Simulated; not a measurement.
# Quasiparticle gap of Ga2O3 (R-3c)

Wanted: the fundamental gap of Ga2O3 (R-3c) with a many-body correction, and what it costs.

Program: an electronic-structure code. Level of theory: PBE, then G0W0 on it, plane waves, PAW. Results are calculated unless marked as measured.

**The experiments to reproduce.**

- Gap 5.3 eV: direct optical gap from Tauc plot, upper end of the 5.1-5.3 eV range over the samples; UV-visible transmission; film (mist-CVD epitaxial films grown with different carrier gases) on Al2O3 (0001) (“Influence of Carrier Gases on the Quality of Epitaxial Corundum-Structured α-Ga2O3 Films Grown by Mist Chemical Vapor Deposition Method”, 2019, pmc:6888560).

- Gap 5.2 eV: optical gap from Tauc plot assuming direct gap; largest value, film grown at 250 C; UV-vis transmittance/reflectance, Tauc plot; film on c-plane sapphire (“Low temperature growth and optical properties of alpha-Ga2O3 deposited on sapphire by plasma enhanced atomic layer deposition”, 2019, arxiv:1908.06914).

- Gap 5.15 eV: optical gap from Tauc plot assuming direct gap; lower end of the 5.15-5.20 eV range for alpha-phase films; UV-vis transmittance/reflectance, Tauc plot; film on c-plane sapphire (“Low temperature growth and optical properties of alpha-Ga2O3 deposited on sapphire by plasma enhanced atomic layer deposition”, 2019, arxiv:1908.06914).

- Gap 5.04 eV: direct optical gap from Tauc plot; UV-vis transmittance, Tauc plot; film on Al2O3 (“Ti Alloyed α-Ga2O3: Route towards Wide Band Gap Engineering”, 2020, pmc:7766553).

- Gap 5.6 eV: direct band-to-band gap from Tauc plot; UV-Vis absorption, Tauc plot; film (163 nm mist CVD film on c-plane sapphire) on Al2O3 (sapphire) (“Optical properties of mist CVD grown alpha-Ga2O3”, 2019, arxiv:1907.13072).

This is a selection; 1 further report is not listed.

Report form: the programs' logs are mostly left out.

**1. The structure**

The structure is trigonal, space group R-3c (No. 167). Conventional cell: a = 4.997 Å, b = 4.997 Å, c = 13.451 Å, α = 90.00°, β = 90.00°, γ = 120.00°. Ga has 6 O at 1.93 to 2.08 Å nearest. Nearest to O lie 4 Ga at 1.93 to 2.08 Å. Farther neighbours and most contacts between anions are not listed.

As a file:

```cif
data_structure
_symmetry_space_group_name_H-M 'R-3c:H'
_symmetry_Int_Tables_number 167
_cell_length_a 4.9974
_cell_length_b 4.9974
_cell_length_c 13.4506
_cell_angle_alpha 90.000
_cell_angle_beta 90.000
_cell_angle_gamma 120.000
_cell_volume 290.91
loop_
_atom_site_label
_atom_site_type_symbol
_atom_site_symmetry_multiplicity
_atom_site_Wyckoff_symbol
_atom_site_fract_x
_atom_site_fract_y
_atom_site_fract_z
_atom_site_occupancy
Ga1 Ga 12 c 0.66667 0.33333 0.18892 1
O1 O 18 e 0.66667 0.03017 0.08333 1
```

The cell and positions are those that the Materials Project relaxed with its own functionals (PBE, PBE+U or r2SCAN), kept fixed. This is not the form that Ga2O3 usually takes at ambient conditions. The default PAW set here is soft_2. Its files were made with PBE.

**2. The PBE band structure**

Levels along a band path, at the cheap level, show where the edges lie and whether the meshes to come will hold them.

This step: DFT, PBE, plane waves, PAW.

The input, input.yaml:

```yaml
crystal:
  lattice:
    - [2.4986991939, 1.4426246522, 4.4835497685]
    - [-2.4986991939, 1.4426246522, 4.4835497685]
    - [0.0, -2.8852493044, 4.4835497685]
  atoms:
    - { symbol: Ga, position: [0.85558558, 0.85558558, 0.85558558] }
    - { symbol: Ga, position: [0.64441442, 0.64441442, 0.64441442] }
    - { symbol: Ga, position: [0.14441442, 0.14441442, 0.14441442] }
    - { symbol: Ga, position: [0.35558558, 0.35558558, 0.35558558] }
    - { symbol: O, position: [0.75, 0.44683282, 0.05316718] }
    - { symbol: O, position: [0.44683282, 0.05316718, 0.75] }
    - { symbol: O, position: [0.05316718, 0.75, 0.44683282] }
    - { symbol: O, position: [0.25, 0.55316718, 0.94683282] }
    - { symbol: O, position: [0.94683282, 0.25, 0.55316718] }
    - { symbol: O, position: [0.55316718, 0.94683282, 0.25] }
kpoints:
  mp_grid: { grid: [6, 6, 6] }
  band_path:
    path:
      - [[0.0, 0.0, 0.0], [0.5, 0.5, 0.5], [0.76431389, 0.23568611, 0.5]]
      - [[0.5, -0.23568611, 0.23568611], [0.5, 0.0, 0.0], [0.0, 0.0, 0.0], [0.36784305, -0.36784305, 0.0]]
      - [[0.63215695, 0.0, 0.36784305], [0.5, 0.0, 0.5], [0.0, 0.0, 0.0]]
    npoints: 10
hamiltonian:
  xc: pbe
scf:
  occupations: { method: fermi_dirac, width: 0.02 }
  n_extra_bands: 7
output:
  eigenvalues: true
  write_density: true
  write_potential: true
  elf: true
  volumetric_format: npy
```

Started as:

```bash
> dft run input.yaml --threads 3 --pin off --max-ram 92160MiB --backend cuda --events-out ev --progress --plain --runs-dir out --devices 1 --max-vram 13GiB  # rebuilt from the run's record
```

It took 7.8 s on 1 × NVIDIA H100 80GB HBM3 (shared by 6 runs) with 3 threads of AMD EPYC 7R13 (Zen 3), shared host; peak memory 0.93 GiB.

Numbers from this step:

* filled bands: 44
* gap: 2.788 eV
* valence top at: k = (0.000, 0.167, -0.167)
* conduction bottom at: Γ
* least direct gap: 3.040 eV

The gap is indirect, with the least direct gap 0.25 eV higher.

Electronic bands along the path, in eV, zero at the top of the highest nominally filled band:

```csv
point,band 41,band 42,band 43,band 44,band 45,band 46,band 47,band 48
Γ,-0.31,-0.31,-0.25,-0.25,2.79,6.67,6.82,8.88
halfway,-0.37,-0.37,-0.21,-0.21,4.12,6.70,6.83,8.95
T,-0.30,-0.30,-0.30,-0.30,5.84,5.84,7.86,7.86
halfway,-0.78,-0.78,-0.42,-0.42,6.37,6.37,7.80,7.80
H2,-0.57,-0.57,-0.33,-0.33,6.69,6.69,7.23,7.23
jump to H0,-0.57,-0.57,-0.33,-0.33,6.69,6.69,7.23,7.23
halfway,-0.56,-0.56,-0.23,-0.23,6.40,6.40,6.90,6.90
L,-0.98,-0.98,-0.15,-0.15,6.39,6.39,6.72,6.72
halfway,-0.61,-0.55,-0.19,-0.04,4.36,6.50,7.31,8.16
Γ,-0.31,-0.31,-0.25,-0.25,2.79,6.67,6.82,8.88
halfway,-0.63,-0.26,-0.23,0.00,4.84,6.35,7.36,7.89
S0,-0.62,-0.50,-0.48,-0.17,6.48,6.60,7.17,7.20
jump to S2,-0.62,-0.50,-0.48,-0.17,6.48,6.60,7.17,7.20
halfway,-0.77,-0.64,-0.31,-0.15,6.50,6.72,7.47,7.50
F,-0.85,-0.69,-0.25,-0.14,6.53,6.73,7.58,7.69
halfway,-0.64,-0.55,-0.28,-0.23,4.67,6.59,7.39,8.32
Γ,-0.31,-0.31,-0.25,-0.25,2.79,6.67,6.82,8.88
```

Electrostatic potential energy in the ac plane of the conventional cell at fractional y = 0.000, with atoms of Ga and O within 0.2 Å of it. With pseudopotentials it is smooth inside the atoms' cores, unlike the true potential.

Ten even steps from '0' (-31 eV) to '9' (15 eV), each cell a mean:
```
99997789999999
78850039999987
44651159999854
44589999999744
45799999977865
88999999400488
78999999511587
44699999998854
44587799999744
45740039999864
89962159999998
99999899999999
99999999778999
78999996102887
44689998213754
44589999999744
45777899999865
88710179999998
78731389999987
44688999999854
44589999878744
45799997102764
89999997214898
99999999999999
```
Columns run along a (5.0 Å; values clipped at the 3rd and 97th percentile), rows up along c (13.5 Å), edges of the conventional cell, whose origin can differ from the input's. Atoms in or near the plane, at fractional coordinates: Ga at (0.00, 0.86), Ga at (0.00, 0.64), Ga at (0.00, 0.14), Ga at (0.00, 0.36), O at (0.67, 0.08), O at (0.70, 0.75), O at (0.64, 0.42), O at (0.33, 0.92), O at (0.36, 0.58), O at (0.30, 0.25).

ELF in the ac plane of the conventional cell at fractional y = 0.000, with atoms of Ga and O within 0.2 Å of it. It is the smooth field of the valence electrons, not physical close to the nuclei.

Ten even steps from '_' (0.03) to '@' (0.79), each cell a mean:
```
____--**%%%%**::____________
..::**@@%%##@@**..______....
__..==%%@@%%@@**..____....__
____..--****++::__........__
......________::**%%%%**::..
..__________..##@@####@@**..
....________..**@@%%%%@@++..
__..............==****==::__
____::++##%%##--____......__
....++@@%%##@@##..____......
....**@@@@%%@@++..________..
____..==****==........______
____________..==##%%##++..__
....________==@@%%##@@%%--..
__....______==@@@@%%@@**::__
____..........--****==::..__
....==##%%##==..________....
..--%%@@**%%%%--__________..
..::%%@@%%@@%%--________....
__..::++**++::............__
____....____..++%%%%**--..__
......______==@@@@##@@##::..
..__________--%%@@%%@@%%--..
________......::++**++--____
```
Columns run along a (5.0 Å), rows up along c (13.5 Å), edges of the conventional cell, whose origin can differ from the input's. Atoms in or near the plane, at fractional coordinates: Ga at (0.00, 0.86), Ga at (0.00, 0.64), Ga at (0.00, 0.14), Ga at (0.00, 0.36), O at (0.67, 0.08), O at (0.70, 0.75), O at (0.64, 0.42), O at (0.33, 0.92), O at (0.36, 0.58), O at (0.30, 0.25).

**3. The quasiparticle correction**

Now the one-shot GW correction: screening in the RPA, then the self-energy of the levels asked for. This step takes hard PAW files.

This step: G0W0 on PBE, plane waves, PAW.

Edit input.yaml of step 2 so:

```diff
@@ -17,19 +17,13 @@
 kpoints:
-  mp_grid: { grid: [6, 6, 6] }
-  band_path:
-    path:
-      - [[0.0, 0.0, 0.0], [0.5, 0.5, 0.5], [0.76431389, 0.23568611, 0.5]]
-      - [[0.5, -0.23568611, 0.23568611], [0.5, 0.0, 0.0], [0.0, 0.0, 0.0], [0.36784305, -0.36784305, 0.0]]
-      - [[0.63215695, 0.0, 0.36784305], [0.5, 0.0, 0.5], [0.0, 0.0, 0.0]]
-    npoints: 10
+  mp_grid: { grid: [4, 4, 4] }
 hamiltonian:
   xc: pbe
+  pseudopotentials: { kind: paw, source: dft }
 scf:
-  occupations: { method: fermi_dirac, width: 0.02 }
-  n_extra_bands: 7
-output:
-  eigenvalues: true
-  write_density: true
-  write_potential: true
-  elf: true
-  volumetric_format: npy
+  occupations: { method: fixed }
+gw:
+  n_empty_bands: 1631
+  ecut_chi: 380
+  qp_bands: [v3, c3]
+  qp_kpoints: band_edges
+  screening: { model: contour_deformation }
```

The job ended after 4.3 min (1 × NVIDIA H100 80GB HBM3 (shared by 6 runs) with 3 threads; peak memory 10 GiB; 7.4 min of CPU time).

Numbers from this step:

```yaml
bands_summed: 1691
rpa_eps_infinity_on_this_mesh_eigenvalues: 4.147, 4.264, 4.264
plane_waves_in_the_screening_matrix: 1593
q_points_in_the_mesh: 64
g0w0_gap_on_the_mesh: 4.710 eV
k_of_the_valence_top: 0, 0, 0.25
k_of_the_conduction_bottom: 0, 0, 0
starting_gap_on_the_mesh: 2.839 eV
z_at_the_valence_top: 0.7647
z_at_the_conduction_bottom: 0.8276
least_direct_g0w0_gap_on_the_computed_points: 4.909 eV
```

The gap on the mesh goes from 2.84 eV to 4.71 eV, a correction of +1.87 eV. Between the two edge states, bare exchange in place of the xc potential would open the gap by 10.07 eV, and correlation takes back 8.20 eV. The start differs from the 2.79 eV found before because this mesh misses an edge (the files differ too).

Limits: finite bands, cutoff and mesh; no spin-orbit coupling. v1 is the top filled band, c1 the lowest empty one. The levels before and after the correction (eV, zero at the valence-band top of each column):

```csv
,conduction bottom,valence top
Kohn-Sham,2.84,0.00
G0W0,4.71,0.00
```

```csv
,level,occupation,energy (eV)
Kohn-Sham,Γ v3,2,-0.276
Kohn-Sham,Γ v2-v1,2,-0.210
Kohn-Sham,Γ c1,0,2.839
Kohn-Sham,Γ c2,0,6.714
Kohn-Sham,Γ c3,0,6.865
Kohn-Sham,(0 0 0.25) v3,2,-0.510
Kohn-Sham,(0 0 0.25) v2,2,-0.150
Kohn-Sham,(0 0 0.25) v1,2,0.000
Kohn-Sham,(0 0 0.25) c1,0,4.412
Kohn-Sham,(0 0 0.25) c2,0,6.542
Kohn-Sham,(0 0 0.25) c3,0,7.356
G0W0,Γ v3,2,-0.303
G0W0,Γ v2-v1,2,-0.200
G0W0,Γ c1,0,4.710
G0W0,Γ c2,0,8.955
G0W0,Γ c3,0,8.886
G0W0,(0 0 0.25) v3,2,-0.504
G0W0,(0 0 0.25) v2,2,-0.154
G0W0,(0 0 0.25) v1,2,0.000
G0W0,(0 0 0.25) c1,0,6.345
G0W0,(0 0 0.25) c2,0,8.742
G0W0,(0 0 0.25) c3,0,9.547
```

Mean over the mesh in bins of 0.25 1/Å. The static inverse dielectric function, diagonal by length of q+G:

```csv
length of q+G (Å⁻¹),"static inverse dielectric function, diagonal"
0.35,0.268
0.73,0.323
1.27,0.438
1.76,0.542
2.00,0.592
2.50,0.683
3.01,0.758
3.51,0.814
3.99,0.854
4.50,0.887
5.01,0.912
5.25,0.923
5.75,0.940
6.25,0.954
6.75,0.964
7.25,0.971
7.75,0.977
8.25,0.982
8.50,0.984
9.00,0.988
9.50,0.990
9.93,0.992
```

How the two edges are built up, in eV (the quasiparticle level is the starting level plus Σx plus Σc less Vxc):

```csv
run,edge,start,Σx,Σc,Vxc,Z,QP
G0W0,valence top,10.43,-27.62,4.20,-22.09,0.76,9.10
G0W0,conduction bottom,13.27,-13.43,-4.00,-17.97,0.83,13.81
```

The mesh misses an edge: the PBE gap is 2.84 eV on it and 2.79 eV over path and its own mesh together. Taking the shift of +1.87 eV as rigid gives 4.66 eV for the zone.

**4. Spin-orbit coupling**

Spin-orbit coupling can split or shift the edges; a non-collinear run measures by how much.

This step: DFT, PBE with spin-orbit coupling, plane waves, PAW.

Edit input.yaml of step 3 so:

```diff
@@ -17,13 +17,24 @@
 kpoints:
-  mp_grid: { grid: [4, 4, 4] }
+  mp_grid: { grid: [6, 6, 6] }
+  band_path:
+    path:
+      - [0.0, 0.0, 0.0]
+      - [0.5, 0.5, 0.5]
+      - [0.76431389, 0.23568611, 0.5]
+      - [0.5, -0.23568611, 0.23568611]
+      - [0.5, 0.0, 0.0]
+      - [0.36784305, -0.36784305, 0.0]
+      - [0.63215695, 0.0, 0.36784305]
+      - [0.5, 0.0, 0.5]
+      - [0.0, 0.1666666667, -0.1666666667]
+    npoints: 1
 hamiltonian:
   xc: pbe
-  pseudopotentials: { kind: paw, source: dft }
 scf:
   occupations: { method: fixed }
-gw:
-  n_empty_bands: 1631
-  ecut_chi: 380
-  qp_bands: [v3, c3]
-  qp_kpoints: band_edges
-  screening: { model: contour_deformation }
+  n_extra_bands: 14
+magnetization:
+  noncollinear: true
+  spin_orbit: true
+output:
+  eigenvalues: true
```

Elapsed: 6.4 s, on 1 × NVIDIA H100 80GB HBM3 (shared by 6 runs) with 3 threads; peak memory 1 GiB; 13 s of CPU time.

This step gave:

```yaml
gap: 2.788 eV
valence_top_at: k = (0.000, 0.167, -0.167)
conduction_bottom_at: Γ
least_direct_gap: 3.034 eV
```

The gap is that of PBE.

With spin-orbit coupling the PBE gap goes from 2.788 eV to 2.788 eV, a change of +0.0001 eV, read at the same corners and edge points and on the mesh. Added to the G0W0 gap, 4.659 eV (4.710 eV on the mesh, less 0.051 eV for edges off it), it gives 4.659 eV.

**5. Summary of results**

```
PBE gap                              : 2.79 eV, indirect
G0W0 gap on the mesh                 : 4.71 eV, from k = (0.000, 0.000, 0.250) to k = Γ
G0W0 gap over the zone (rigid shift) : 4.66 eV
with the spin-orbit change           : 4.66 eV
GW settings                          : 4×4×4 mesh, 1631 empty bands, screening to 380 eV, hard PAW files
known limits                         : not at the basis limit
```

The correction moves the gap on the mesh from 2.84 eV to 4.71 eV (+1.87 eV): the valence edge shifts by −1.33 eV and the conduction edge by +0.54 eV on the run's own scale. Z is 0.76 and 0.83 at the edges, as usual for well-defined quasiparticles. The GW step took 4.3 min, about 33 times the 7.8 s of the PBE step. The run is at finite bands, cutoff and mesh; with a second rung (1036 bands and 270 eV gave 4.67 eV, 1691 bands and 380 eV 4.71 eV), a line in one over the bands estimates the limit at 4.77 eV on this mesh. Against experiment, by G0W0@PBE with the spin-orbit change: the direct gap of 4.90 eV lies −0.40 eV from the measured 5.3 eV (direct, on Al2O3 (0001), 2019); the direct gap of 4.90 eV lies −0.30 eV from the measured 5.2 eV (direct, on c-plane sapphire, 2019); the direct gap of 4.90 eV lies −0.25 eV from the measured 5.15 eV (direct, on c-plane sapphire, 2019); the direct gap of 4.90 eV lies −0.14 eV from the measured 5.04 eV (direct, on Al2O3, 2020); the direct gap of 4.90 eV lies −0.70 eV from the measured 5.6 eV (direct, on Al2O3 (sapphire), 2019). An exciton line or allowed optical edge lies below the quasiparticle gap by the binding energy; a forbidden edge can push the onset above it. The step to the limit would move the fundamental gap by +0.06 eV. The calculation has static nuclei and no excitons; a measured gap holds zero-point and thermal motion, which mostly lowers it.

[Paths, hosts, dates, memory and timing lines, banners, echoed tables and standing remarks are left out of the program output.]

[Logs are printed without paths, hosts, clocks, repeated set-up lines and the standing remarks that a program may print on its own settings, such as how far it seeks lower states.]

[Runs of the session that timed out or met a known fault of the program may be left out.]

[Cells called generated may have been cut or substituted from an entry of the Crystallography Open Database or the Materials Project.]

[Hosts, paths, dates, database ids (printed as entryN), source tags and the programs' standing remarks are cut or masked in the printed files.]
